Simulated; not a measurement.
## The vacancy V_F in LiF (Fm-3m) at charge −1

Wanted: the geometry of V_F at charge −1 in LiF (Fm-3m), and the states that it brings. We take a cell of 54 host atoms with 1 F taken out.

Main program and level: unnamed code; plane-wave PAW DFT, PBEsol; relaxation and single points of a defect supercell at fixed charge in a uniform background.

### 1. The structure

The cell holds 53 atoms: 27 Li and 26 F. Cell: a = 8.372 Å, b = 8.372 Å, c = 8.372 Å, α = 60.0°, β = 60.0°, γ = 60.0°. It derives from LiF (space group Fm-3m). Nearest the centre at fractional (0.500, 0.500, 0.500): Li28 at 1.97 Å, Li32 at 1.97 Å, Li44 at 1.97 Å, Li34 at 1.97 Å, Li50 at 1.97 Å, Li46 at 1.97 Å, F16 at 2.79 Å, F39 at 2.79 Å. The cell carries charge −1.

As a file:

```xyz
53
Lattice="0.0000 5.9197 5.9197 5.9197 0.0000 5.9197 5.9197 5.9197 0.0000" Properties=species:S:1:pos:R:3 pbc="T T T"
Li    0.0000    0.0000    0.0000
F     1.9732    1.9732    1.9732
Li    1.9732    1.9732    0.0000
F     3.9465    3.9465    1.9732
Li    3.9465    3.9465    0.0000
F     5.9197    5.9197    1.9732
Li    1.9732    0.0000    1.9732
F     3.9465    1.9732    3.9465
Li    3.9465    1.9732    1.9732
F     5.9197    3.9465    3.9465
Li    5.9197    3.9465    1.9732
F     7.8930    5.9197    3.9465
Li    3.9465    0.0000    3.9465
F     5.9197    1.9732    5.9197
Li    5.9197    1.9732    3.9465
F     7.8930    3.9465    5.9197
Li    7.8930    3.9465    3.9465
F     9.8662    5.9197    5.9197
Li    0.0000    1.9732    1.9732
F     1.9732    3.9465    3.9465
Li    1.9732    3.9465    1.9732
F     3.9465    5.9197    3.9465
Li    3.9465    5.9197    1.9732
F     5.9197    7.8930    3.9465
Li    1.9732    1.9732    3.9465
F     3.9465    3.9465    5.9197
Li    3.9465    3.9465    3.9465
Li    5.9197    5.9197    3.9465
F     7.8930    7.8930    5.9197
Li    3.9465    1.9732    5.9197
F     5.9197    3.9465    7.8930
Li    5.9197    3.9465    5.9197
F     7.8930    5.9197    7.8930
Li    7.8930    5.9197    5.9197
F     9.8662    7.8930    7.8930
Li    0.0000    3.9465    3.9465
F     1.9732    5.9197    5.9197
Li    1.9732    5.9197    3.9465
F     3.9465    7.8930    5.9197
Li    3.9465    7.8930    3.9465
F     5.9197    9.8662    5.9197
Li    1.9732    3.9465    5.9197
F     3.9465    5.9197    7.8930
Li    3.9465    5.9197    5.9197
F     5.9197    7.8930    7.8930
Li    5.9197    7.8930    5.9197
F     7.8930    9.8662    7.8930
Li    3.9465    3.9465    7.8930
F     5.9197    5.9197    9.8662
Li    5.9197    5.9197    7.8930
F     7.8930    7.8930    9.8662
Li    7.8930    7.8930    7.8930
F     9.8662    9.8662    9.8662
```

The host's dielectric constants go in as inputs: 2.09 for the electrons alone, 9.46 with the ions, from a response run on this crystal (DFPT, PBEsol) at that run's own cell.

The relaxed host is scaled by −1.5 % along all axes; the dielectric constants are those of the unstrained host.

The cell's shortest repeat is 8.4 Å.

### 2. Geometry, PBEsol

Each atom starts 0.05 Å or so off its site in a random direction: a symmetric start keeps its symmetry, and would miss off-centre moves and Jahn–Teller distortions. Forces are taken at one point at (¼, ¼, ¼). The cell holds 1 electron more than the neutral one, with a uniform background that keeps it neutral on the whole.

File qm1.relax/input.yaml:

```yaml
crystal:
  lattice:
    - [0.0, 1.97324444, 1.97324444]
    - [1.97324444, 0.0, 1.97324444]
    - [1.97324444, 1.97324444, 0.0]
  atoms:
    - { symbol: Li, position: [0.0, 0.0, 0.0] }
    - { symbol: F, position: [0.5, 0.5, 0.5] }
  supercell: [3, 3, 3]
  defects: [{ vacancy: 27 }]
total_charge: -1
basis:
  ecutwfc: 420
  xc_grid: 2
hamiltonian:
  xc: pbesol
  pseudopotentials: { kind: paw, paw: { folder: soft_1 }, xc_functional: pbe }
kpoints:
  mp_grid: { grid: [1, 1, 1], shift: [0.25, 0.25, 0.25] }
scf:
  occupations: { method: fixed }
  max_iter: 100
output:
  forces: true
  charged_corrections: { epsilon: 2.09, static_epsilon: 9.46 }
relax:
  f_tol: 0.02
  max_steps: 80
  random_displacement: { amplitude: 0.05, seed: 8358 }
checkpoint:
  write: "../qm1.relax.run"
  compress: false
  write_wavefunctions: true
  write_every: 100000
```

Run with:

```console
dft run input.yaml --threads 4 --pin off --max-ram 7536MiB --backend cpu --events-out ev --progress --plain --runs-dir out
```

Numbers of over 12 decimals in the logs are rounded to 6 here.

The log of the run:

```text
[... repeated set-up lines and file paths are left out, and long positions are rounded to six places ...]
Engine: dft, aarch64-unknown-linux-gnu
Pseudopotentials: kind: paw
Pseudopotential: Li, paw, valence charge 3, recommended cutoff 420 eV (normal), soft_1/Li.paw
Pseudopotential: F, paw, valence charge 7, recommended cutoff 420 eV (normal), soft_1/F.paw
Functional definition: PBEsol
  exchange = pbesol_x
  correlation = pbesol_c
Crystal: 53 atoms, lattice volume = 414.893 Å³
Basis set: ecut = 420 eV, 7991 PW (Γ), exchange–correlation on 120×120×120 points (8 copies of the dense FFT grid, shifted against one another)
Bands: 185, of which v1, the nominal top of the filled ones, is band 132 counted from 1 (131 counted from 0)
Symmetry: 1 space group operations
k-points: 1
Non-local potential: Li, projectors of the file, l = 0: 3, l = 1: 2, l = 2: 1
Non-local potential: F, projectors of the file, l = 0: 2, l = 1: 2, l = 2: 1
PAW form: soft (Blöchl's): semilocal exchange-correlation on the pseudo side does not see the compensation charge
PAW frozen core: F, regenerated for the run's functional, and the local potential with it (the file was generated under x = pbe(κ = 0.804, μ = 0.219515), c = pbe(β = 0.066725))
PAW one-centre angular grid: Li, 110 points (default); XC on 64 Gauss nodes
PAW one-centre angular grid: F, 110 points (default); XC on 64 Gauss nodes
Initial density: superposition of atomic densities (chi_scale 0.1, normalization cell, long waves kept (reshape's long-wave potential 0.29 eV rms))
Initial wavefunctions: pseudopotential atomic-orbital guess
Functional: x = pbesol(κ = 0.804, μ = 0.123457), c = pbesol(β = 0.046)
SCF iter   1: F=—  HF=-26364.739408 eV  |F-HF|=—  |Δ(HF+E_count)|=         —  Δρ=7.29e-2  dr2=1.84e1  ethr=3.10e-3  ⟨swp⟩=4.0  Hψ=610  notcnv=0  defer=49
preconditioner: auto → Resta (q_TF=auto, 2.530 Å⁻¹)  ε∞=2.8  [insulator: Δε(μ)=4.340 eV  Ē_g=19.797 eV  n_scr=112 (ndim 8)  ℏωp=26.4 eV  f_vac=0.000  ε∞_Penn≈2.8]
SCF iter   2: F=—  HF=-26362.774391 eV  |F-HF|=—  |Δ(HF+E_count)|=    1.97e0  Δρ=3.55e-2  dr2=4.36e0  ethr=3.10e-3  ⟨swp⟩=2.0  Hψ=268  notcnv=0  defer=45
SCF iter   3: F=—  HF=-26362.760930 eV  |F-HF|=—  |Δ(HF+E_count)|=   1.35e-2  Δρ=1.41e-2  dr2=8.60e-1  ethr=1.65e-3  ⟨swp⟩=3.0  Hψ=277  notcnv=0  defer=48
SCF iter   4: F=—  HF=-26362.663215 eV  |F-HF|=—  |Δ(HF+E_count)|=   9.77e-2  Δρ=2.21e-3  dr2=1.36e-2  ethr=3.26e-4  ⟨swp⟩=3.0  Hψ=306  notcnv=0  defer=51
SCF iter   5: F=—  HF=-26362.671464 eV  |F-HF|=—  |Δ(HF+E_count)|=   8.25e-3  Δρ=8.25e-4  dr2=2.36e-3  ethr=5.17e-6  ⟨swp⟩=2.0  Hψ=273  notcnv=0  defer=51
SCF iter   6: F=—  HF=-26362.671576 eV  |F-HF|=—  |Δ(HF+E_count)|=   1.12e-4  Δρ=3.53e-4  dr2=3.62e-4  ethr=8.95e-7  ⟨swp⟩=2.0  Hψ=247  notcnv=0  defer=51
SCF iter   7: F=—  HF=-26362.671500 eV  |F-HF|=—  |Δ(HF+E_count)|=   7.70e-5  Δρ=7.91e-5  dr2=2.40e-5  ethr=1.37e-7  ⟨swp⟩=2.0  Hψ=244  notcnv=0  defer=51
SCF iter   8: F=-26362.671503 eV  HF=-26362.671503 eV  |F-HF|=3.16e-7  |Δ(HF+E_count)|=   3.50e-6  Δρ=1.84e-5  dr2=1.10e-6  ethr=3.79e-9  ⟨swp⟩=4.0  Hψ=454  notcnv=0
SCF 1 converged in 8 iterations: F = -26362.671503 eV  dr2 = 1.10e-6
  greatest PAW one-centre occupation: 1.000 electrons in one spin orbital (limit 2), on the Li atom at site 51 (counted from 0), in its partial waves of l = 0
relax step   1: F+E_penalty+E_count = -26362.67150269 eV  Δ(F+E_penalty+E_count) = +0.000e0 eV  max|allowed force component| = 9.232e-1 eV/Å  Δτ_max = 0.0000 Å  (8 SCF iters, dr2 threshold 1.00e-5 eV, accepted)
[... the SCF cycles and remarks between the steps are left out from here to the last step ...]
relax step   2: F+E_penalty+E_count = -26363.26489179 eV  Δ(F+E_penalty+E_count) = -5.934e-1 eV  max|allowed force component| = 5.555e-1 eV/Å  Δτ_max = 0.0808 Å  (6 SCF iters, dr2 threshold 5.33e-5 eV, accepted)
relax step   3: F+E_penalty+E_count = -26363.58545715 eV  Δ(F+E_penalty+E_count) = -3.206e-1 eV  max|allowed force component| = 7.198e-2 eV/Å  Δτ_max = 0.0892 Å  (6 SCF iters, dr2 threshold 1.93e-5 eV, accepted)
SCF iter   1: F=—  HF=-26363.590028 eV  |F-HF|=—  |Δ(HF+E_count)|=         —  Δρ=1.43e-3  dr2=2.14e-3  ethr=1.50e-5  ⟨swp⟩=5.0  Hψ=341  notcnv=0  defer=51
SCF iter   2: F=—  HF=-26363.590886 eV  |F-HF|=—  |Δ(HF+E_count)|=   8.57e-4  Δρ=7.47e-4  dr2=6.71e-4  ethr=8.10e-7  ⟨swp⟩=1.0  Hψ=193  notcnv=0  defer=49
SCF iter   3: F=—  HF=-26363.591216 eV  |F-HF|=—  |Δ(HF+E_count)|=   3.30e-4  Δρ=9.04e-5  dr2=2.16e-5  ethr=2.54e-7  ⟨swp⟩=2.0  Hψ=273  notcnv=0  defer=46
SCF iter   4: F=—  HF=-26363.591468 eV  |F-HF|=—  |Δ(HF+E_count)|=   2.52e-4  Δρ=3.43e-5  dr2=2.82e-6  ethr=8.19e-9  ⟨swp⟩=2.0  Hψ=243  notcnv=0  defer=44
SCF iter   5: F=—  HF=-26363.591469 eV  |F-HF|=—  |Δ(HF+E_count)|=   7.39e-7  Δρ=9.00e-6  dr2=2.26e-7  ethr=1.07e-9  ⟨swp⟩=2.0  Hψ=220  notcnv=0  defer=44
SCF iter   6: F=-26363.591469 eV  HF=-26363.591469 eV  |F-HF|=2.29e-8  |Δ(HF+E_count)|=   9.21e-8  Δρ=4.07e-6  dr2=3.82e-8  ethr=3.79e-11  ⟨swp⟩=4.0  Hψ=454  notcnv=0
SCF 4 converged in 6 iterations: F = -26363.591469 eV  dr2 = 3.82e-8
relax step   4: F+E_penalty+E_count = -26363.59146869 eV  Δ(F+E_penalty+E_count) = -6.012e-3 eV  max|allowed force component| = 7.069e-3 eV/Å  Δτ_max = 0.0126 Å  (6 SCF iters, accepted)
NSCF: frozen V_eff on 1 k-points
the band table was solved once a step of the walk had ended and its energy, with any forces and stress, was formed, with the checks that follow a solve (899 applications of the Hamiltonian). They found nothing against the state; [...]
SCF converged after 6 iterations
Free energy (F): -26363.591469 eV
Harris-Foulkes:  -26363.591469 eV  (|F-HF|=2.29e-8)
Internal energy: -26363.591469 eV  (E = F + TS)
E sigma→0 (E₀):  -26363.591469 eV
Fermi energy:    8.255620 eV
--- Per-component energies (eV) ---
  E_band       = -3064.232696
  E_kinetic    = 5654.716640
  E_local      = -17139.979107  (includes V_loc(G=0)·N_el)
  E_nonlocal   = 1758.985411
  E_hartree    = 5959.750648
  E_xc         = -2253.353730
  E_vxc        = -2911.682784  (∫ρ·V_xc dr)
  E_paw        = -5770.876792  (= ΣΔE_a)
  E_vpaw       = -2345.819053  (= ΣTr[D̂ρ^β])
  E_aug_tail   = 0.026332  (compensation charges beyond the density's cutoff)
  E_ewald      = -14573.964379
  E_core_change = 1.103509  (= ΣΔE_core)
  E_smearing   = -0.000000  (= −TS)
  E_closure    = -0.000000  (closes the sum)
  E_deformation_potential = -16.297191  (in the stress; not in F)
  Σ components = -26363.591469   (vs F -26363.591469, Δ=0.00e0)
--- Forces (eV/Å), atoms counted from 1 ---
  atom   1  Li     0.00021589    -0.00029897     0.00166513
  atom   2  F     -0.00156445    -0.00317721    -0.00024633
  [... 7 atoms left out ...]
  atom  10  F     -0.00333202    -0.00433268     0.00172427
  [... 15 atoms left out ...]
  atom  26  F     -0.00230255     0.00045767    -0.00133886
  [... 1 atom left out ...]
  atom  28  Li    -0.00307497     0.00316010     0.00554400
  [... 2 atoms left out ...]
  atom  31  F      0.00332591    -0.00119544     0.00125760
  atom  32  Li     0.00366351     0.00147397     0.00091002
  [... 1 atom left out ...]
  atom  34  Li    -0.00161643    -0.00185303     0.00196214
  [... 8 atoms left out ...]
  atom  43  F     -0.00115767     0.00243498     0.00108210
  atom  44  Li     0.00186840     0.00192235    -0.00090796
  [... 1 atom left out ...]
  atom  46  Li     0.00109323    -0.00497878    -0.00305499
  [... 3 atoms left out ...]
  atom  50  Li     0.00212696    -0.00139399    -0.00374355
  [... 3 atoms left out ...]
  max |Σ_I F_I| component: 2.14e-5 eV/Å
--- Charged-cell corrections in eV (Makov–Payne, q = -1.000 e, ε = 9.460) ---
  F (periodic)     = -26363.591469  (uncorrected; the corrections below are reported, never added to it)
  E_corr1          = +0.294730  (monopole, q²α_M/2εL)
  F Makov-Payne    = -26363.296738  (F + E_corr1; no measured alignment; for a localised charge, not one spread in a band: unchecked)
  no potential alignment in this run, which stands beside a crystal: run the host's input off dft write-host-input, and read the two finished runs by dft place-levels (neither reads a slab, a wire or a sheet, whose cell leaves a vacuum)
--- Band table (eV) ---
  k-point 0: bands = ["-39.1086", "-39.0305", "-39.0133", "-38.9959", [... 177 left out ...] "18.8230", "18.8670", "19.3056", "19.5874"]
--- Relaxed structure (4 steps of the walk, 4 accepted, 0 SCFs on fresh bases) ---
  F+E_penalty+E_count = -26363.59146869 eV   max|allowed force component| = 7.069e-3 eV/Å
  atoms:
    - { symbol: Li, position: [1.7371182371322762e-5, 0.001187, 4.1760258546691604e-5] }
    - { symbol: F, position: [0.166727, 0.167825, 0.166698] }
    [... 7 atoms left out ...]
    - { symbol: F, position: [0.159884, 0.500969, 0.499975] }
    [... 15 atoms left out ...]
    - { symbol: F, position: [0.499715, 0.501126, 0.159939] }
    [... 1 atom left out ...]
    - { symbol: Li, position: [0.340714, 0.342286, 0.658732] }
    [... 2 atoms left out ...]
    - { symbol: F, position: [0.500156, 0.841455, 0.159628] }
    - { symbol: Li, position: [0.341112, 0.659780, 0.340907] }
    [... 1 atom left out ...]
    - { symbol: Li, position: [0.341547, 0.660123, 0.659005] }
    [... 8 atoms left out ...]
    - { symbol: F, position: [0.840263, 0.501282, 0.159725] }
    - { symbol: Li, position: [0.658567, 0.342337, 0.340937] }
    [... 1 atom left out ...]
    - { symbol: Li, position: [0.659216, 0.342619, 0.658995] }
    [... 3 atoms left out ...]
    - { symbol: Li, position: [0.659274, 0.660263, 0.341253] }
    [... 3 atoms left out ...]
```

Elapsed: 15 s, on 4 threads of Arm Neoverse V1, shared host; peak memory 0.77 GiB; 52 s of CPU time.

Relaxation path:

```csv
step,energy less that of the first step (eV),largest force component (eV/Å)
1,0.0000,0.9232
2,-0.5934,0.5555
3,-0.9140,0.0720
4,-0.9200,0.0071
```

The atoms that moved most (Å, from the sites as typed, ahead of the random displacement, the mean shift of all atoms taken out):

```
atom      dx      dy      dz  length
Li34  -0.091   0.003   0.002   0.092
Li44   0.091  -0.003  -0.002   0.091
Li32  -0.003   0.091  -0.002   0.091
Li46   0.002  -0.090   0.003   0.090
Li50   0.002   0.003  -0.089   0.089
Li28  -0.001  -0.004   0.089   0.089
 F10  -0.002  -0.041  -0.042   0.059
 F45   0.003   0.041   0.041   0.058
```

The largest force component ends at 0.0071 eV/Å, within the tolerance of 0.02 eV/Å. The energy fell by 0.92 eV, counted from the randomly displaced start.

The atoms nearest to the centre after the run:

```csv
atom,distance (Å)
Li44,1.875
Li28,1.877
Li32,1.882
Li46,1.884
Li34,1.889
Li50,1.892
F22,2.837
F24,2.842
F26,2.843
F10,2.843
F39,2.844
F12,2.848
F43,2.849
F16,2.853
F29,2.854
F31,2.854
```

[end of part 1 of 2]

[Logs are printed without paths, hosts, clocks, repeated set-up lines and the standing remarks that a program may print on its own settings, such as how far it seeks lower states.]

[Hosts, paths, dates, database ids (printed as entryN), source tags and the programs' standing remarks are cut or masked in the printed files.]

[A defect's name tells the site on which it was built; relaxed atoms can leave that site.]

[For some hosts the program warned that the k-mesh of the response run may be too coarse for force constants and the static dielectric constant; such warnings are not shown here.]
